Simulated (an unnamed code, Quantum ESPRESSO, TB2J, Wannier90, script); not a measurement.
# MnPd: exchange couplings from Wannier functions, part 2 of 2

Aim: the exchange couplings of MnPd from a Wannier model by TB2J, checked against a sum over the plane-wave states themselves.

Quantum ESPRESSO, Wannier90 and TB2J, beside the unnamed code; PBE, plane waves, collinear spins.

So far. Step 2 (The magnetic state): The run ends antiferromagnetic, in the typed pattern.

In doubt: a PseudoDojo file used here is known to give poor structures and forces (step 7), which bears on pressures, cells, forces and phonons.

## 7. Couplings by TB2J, mesh 7×7×5

TB2J builds Green's functions from the two spin models and rotates the on-site exchange splitting of each magnetic atom.

The run is started by

```sh
$ OMP_NUM_THREADS=1 wann2J.py --posfile POSCAR --efermi 17.1552 --kmesh 7 7 5 --elements Mn --prefix_up w_up --prefix_down w_dn --emin -8.9 --nz 60 --rcut 8 --np 1 --output_path TB2J_results > tb2j.out
```

Numbers of over 12 decimals in the logs are rounded to 6 here.

The program printed:

```text
TB2J version 0.9.22
Copyright (C) 2018-2026  TB2J group.
This software is distributed with the 2-Clause BSD License, without any warranty. For more details, see the LICENSE file delivered with this software.
Reading atomic structure from file ./POSCAR.
Reading Wannier90 hamiltonian: spin up.
Reading Wannier90 hamiltonian: spin down.
Starting to calculate exchange.
Using CPU for calculation.
starting to prepare eigenvalues and eigenvectors for 245 k-points...
Finished preparing eigenvalues and eigenvectors.
starting to prepare eigenvalues and eigenvectors for 245 k-points...
Finished preparing eigenvalues and eigenvectors.
A gap is found at -9.305148, set emin to it.
Green's function Calculation started.
All calculation finished. The results are in TB2J_results directory.
```

Hardware: 1 MPI rank of Intel Xeon Platinum 8559C (Emerald Rapids), shared host.

exchange.out, its first lines:

```text
==========================================================================================
Information:
Exchange parameters generated by TB2J 0.9.22
 Input from collinear Wannier90 data.
 Tight binding data from ./.
 Prefix of wannier function files:w_up and w_dn.
Warning: Please check if the noise level of Wannier function Hamiltonian to make sure it is much smaller than the exchange values.

Wannier90 WS interpolation: global ndegen Wigner-Seitz weights (scheme 1).

==========================================================================================
Cell (Angstrom):
3.11012508  0.00000000  0.00000000
0.00000000  3.11012508  0.00000000
0.00000000  0.00000000  6.22025016

==========================================================================================
Atoms:
(Note: charge and magmoms only count the wannier functions.)
Atom number        x             y             z       w_charge  w_magmom
Mn1             0.00000000    0.00000000    0.00000000    6.6529    4.2135
Mn2             0.00000000    0.00000000    3.11012508    6.6533   -4.2124
Pd1             1.55506254    1.55506254    1.55506254   10.2267    0.0002
Pd2             1.55506254    1.55506254    4.66518762   10.2265   -0.0000
Total                                                    33.7595    0.0012

==========================================================================================
Orbitals used in decomposition:
The name of the orbitals for the decomposition:
Mn1 : ['orb_1', 'orb_2', 'orb_3', 'orb_4', 'orb_5', 'orb_6', 'orb_7', 'orb_8', 'orb_9']
Mn2 : ['orb_1', 'orb_2', 'orb_3', 'orb_4', 'orb_5', 'orb_6', 'orb_7', 'orb_8', 'orb_9']

==========================================================================================
Exchange:
    i      j          R        J_iso(meV)          vector          distance(A)
----------------------------------------------------------------------------------------
   Mn1   Mn1   ( -1,   0,   0) -10.2414   (-3.110,  0.000,  0.000)  3.110
J_iso: -10.2414
Combined J tensor (meV) [J = Jiso*I + DMI_antisymmetric + Jani_symmetric]:
[[-10.241   0.      0.   ]
 [  0.    -10.241   0.   ]
 [  0.      0.    -10.241]]
----------------------------------------------------------------------------------------
   Mn2   Mn2   ( -1,   0,   0) -10.1517   (-3.110,  0.000,  0.000)  3.110
J_iso: -10.1517
Combined J tensor (meV) [J = Jiso*I + DMI_antisymmetric + Jani_symmetric]:
[[-10.152   0.      0.   ]
 [  0.    -10.152   0.   ]
 [  0.      0.    -10.152]]
----------------------------------------------------------------------------------------
   Mn1   Mn1   (  0,  -1,   0) -10.2414   ( 0.000, -3.110,  0.000)  3.110
J_iso: -10.2414
Combined J tensor (meV) [J = Jiso*I + DMI_antisymmetric + Jani_symmetric]:
[[-10.241   0.      0.   ]
 [  0.    -10.241   0.   ]
 [  0.      0.    -10.241]]
----------------------------------------------------------------------------------------
   Mn2   Mn2   (  0,  -1,   0) -10.1517   ( 0.000, -3.110,  0.000)  3.110
J_iso: -10.1517
Combined J tensor (meV) [J = Jiso*I + DMI_antisymmetric + Jani_symmetric]:
```

## 8. The force theorem without a model

The same theorem can be summed over the plane-wave states with the whole exchange field, which needs no model and serves as the reference.

Input file input.yaml:

```yaml
crystal:
  lattice:
    - [3.11012508, 0.0, 0.0]
    - [0.0, 3.11012508, 0.0]
    - [0.0, 0.0, 6.22025016]
  atoms:
    - { symbol: Mn, position: [0.0, 0.0, 0.0], spin: 3.5 }
    - { symbol: Mn, position: [0.0, 0.0, 0.5], spin: -3.5 }
    - { symbol: Pd, position: [0.5, 0.5, 0.25] }
    - { symbol: Pd, position: [0.5, 0.5, 0.75] }
magnetization:
  spin_polarized: true
kpoints:
  mp_grid: { grid: [6, 6, 3] }
scf:
  occupations: { method: fermi_dirac, width: 0.1 }
  max_iter: 120
hamiltonian:
  xc: pbe
output:
  eigenstates:
    nscf_kmesh: { grid: [8, 8, 4] }
    top_band: c99
    exchange_couplings: { magnetic: [{ species: Mn }], moments: rigid }
```

The run is started by

```sh
$ dft run input.yaml --threads 4 --pin off --max-ram 8192MiB --backend cpu --events-out ev --progress --plain --runs-dir out
```

The program printed:

```text
Engine: dft, x86_64-unknown-linux-gnu
Pseudopotentials: kind: paw
Pseudopotential: Mn, paw, valence charge 15, recommended cutoff 420 eV (normal), Mn.paw
Pseudopotential: Pd, paw, valence charge 18, recommended cutoff 420 eV (normal), Pd.paw
Functional definition: PBE
  parameter kappa = 0.804
  parameter beta = 0.066725
  exchange = pbe_x(kappa = kappa, mu = beta*pi^2/3)
[...]
k-point 0 ↑: bands = [... 29 lower, 15.7042, 15.7042, 15.9738, 16.0529, 17.0939, 18.0682, 18.9597, 18.9597, ... 7 higher]
  k-point 1 ↑: bands = [... 29 lower, 15.6746, 15.6746, 15.7574, 16.1430, 18.0304, 18.1753, 18.7749, 18.7749, ... 7 higher]
  k-point 2 ↑: bands = [... 29 lower, 15.5686, 16.0278, 16.0882, 16.1020, 17.1618, 18.1981, 18.7029, 19.0412, ... 7 higher]
  k-point 19 ↓: bands = [... 29 lower, 15.8436, 15.8673, 16.8549, 16.8549, 17.1387, 19.2141, 19.8457, 19.9378, ... 7 higher]
[key lines of the parts left out:]
SCF converged after 12 iterations
Magnetization: -0.0000 μB (33.0000 up, 33.0000 down)
Free energy (F): -21744.039968 eV
Fermi energy:    17.127004 eV
```

It took 9.9 s on 4 threads; peak memory 0.79 GiB; 37 s of CPU time.

Both sets by shell (meV; means, or a range where the pairs of a shell differ clearly):

```csv
pair,distance (Å),pairs,TB2J,without a model
Mn-Mn,3.110,8,-10.2,-4.00
Mn-Mn opposed,3.110,4,-5.63,-6.48
Mn-Mn,4.398,8,0.393,1.72
Mn-Mn opposed,4.398,16,-1.14,0.105
Mn-Mn opposed,5.387,16,0.276 to 0.319,0.605
Mn-Mn,6.220,12,-0.456 to -0.302,-0.780 to -0.103
Mn-Mn,6.954,32,-0.340 to -0.0583,-0.162
Mn-Mn opposed,6.954,16,-0.250,-0.262
```

## 9. Outcome

| Property | Result |
| --- | --- |
| J of Mn-Mn opposed at 3.110 Å, TB2J (E = −Σ J e·e, ordered pairs) | -5.63 meV |
| J of Mn-Mn opposed at 3.110 Å, without a model | -6.48 meV |
| r.m.s. difference over the listed pairs | 103 % of the reference |

**Reading.** For the strongest shell of the reference, Mn-Mn opposed at 3.110 Å, TB2J gives -5.63 meV and the sum without a model -6.48 meV; over all listed pairs the two differ by 103 % of the reference (r.m.s.). The TB2J set is so far off that it can't be used. TB2J takes the on-site part of the exchange splitting and leaves out spin-dependent hoppings, so its couplings hang on the Wannier functions; known faults of TB2J with misplaced Wannier centres can add to a miss. The reference is free of that choice, but its convergence in the mesh wasn't tested. Potentials (norm-conserving and PAW), meshes and smearings (0.05 and 0.1 eV) differ too, and the largest site moments are 3.95 and 3.89 μB. Both rotate rigid moments at a frozen potential, which can miss size and sign. The typed state was kept; it was not shown to be the lowest, and a real sample may order otherwise.

[Logs and program files are shortened in this print: banners, set-up blocks, solver, clock and traceback lines can be left out without a mark of their own.]

[Logs are printed without paths, hosts, clocks, repeated set-up lines and the standing remarks that a program may print on its own settings, such as how far it seeks lower states.]

[Hosts, paths, dates, database ids (printed as entryN), source tags and the programs' standing remarks are cut or masked in the printed files.]

[Where a cell is said to come from a database of computed structures, the database is the Materials Project.]

[Lattice constants of own cells that a recipe calls measured were typed without a cited source.]

[This study's Quantum ESPRESSO runs used version 7.5.]
